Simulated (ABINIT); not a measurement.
Two runs on BeS (F-43m).

The database entry behind the starting cell differs from later determinations by our own check (0.1 to 0.3 % short, probably kX units), so it need not match the best structure at ambient conditions.

```
Be S
1.0
     0.00000    2.42500    2.42500
     2.42500    0.00000    2.42500
     2.42500    2.42500    0.00000
Be S
1 1
Direct
  0.00000 0.00000 0.00000
  0.25000 0.25000 0.25000
```

The cell and positions come from the Crystallography Open Database and are kept as given unless a step says otherwise.

The first (ABINIT, G0W0 on PBE, norm-conserving files, 4×4×4 mesh, 39 bands, screening to 130.6 eV, Godby-Needs plasmon pole) moved the gap on the mesh from 3.11 eV to 4.42 eV.

What gap does the second give (ABINIT, evGW0 on PBE, norm-conserving files, 4×4×4 mesh, 39 bands, screening to 130.6 eV, Godby-Needs plasmon pole, carried to self-consistency)?

4.61 eV, that is +0.19 eV from the first. Updating the levels in G widens the gap a little.

The 4×4×4 mesh is coarse for this cell, which bears on the long-range parts of exchange and screening.

Measured cost of this study's runs, whether or not they are used above (ABINIT, PBE, BeS, 2 atoms, cutoff 38 Ha), all on 4 MPI ranks of Arm Neoverse V2, shared host:

| run | k-mesh | bands | screening cutoff | frequencies | runs | wall time |
| --- | --- | --- | --- | --- | --- | --- |
| SCF | 8×8×8 | – | – | – | 1 | 5.2 s |
| states at fixed density | 4×4×4 | 43 | – | – | 1 | 3.8 s |
| screening | 4×4×4 | 39 | 4.8 Ha | plasmon pole | 1 | 3.1 s |
| G0W0 self-energy | 4×4×4 | 39 | 4.8 Ha | plasmon pole | 1 | 2.4 s |
| evGW0 self-energy, one cycle | 4×4×4 | 39 | 4.8 Ha | plasmon pole | 3 | 11 s each |

Each time is that of one step. Some steps read the files of earlier runs, which need not all be listed here.

[Paths, hosts, dates, memory and timing lines, banners, echoed tables and standing remarks are left out of the program output.]

[Logs are printed without paths, hosts, clocks, repeated set-up lines and the standing remarks that a program may print on its own settings, such as how far it seeks lower states.]

[Runs of the session that timed out or met a known fault of the program may be left out.]

[Hosts, paths, dates, database ids (printed as entryN), source tags and the programs' standing remarks are cut or masked in the printed files.]

[G0W0 gaps are taken among the corrected bands and points alone; a level outside them can change the order at an edge.]

[Where the unnamed code stands beside ABINIT at settings called matched, ABINIT's density can come from a denser mesh and the files from another edition; pairs whose starting gaps differed by over 0.03 eV were left out, so agreement reads better than it is.]
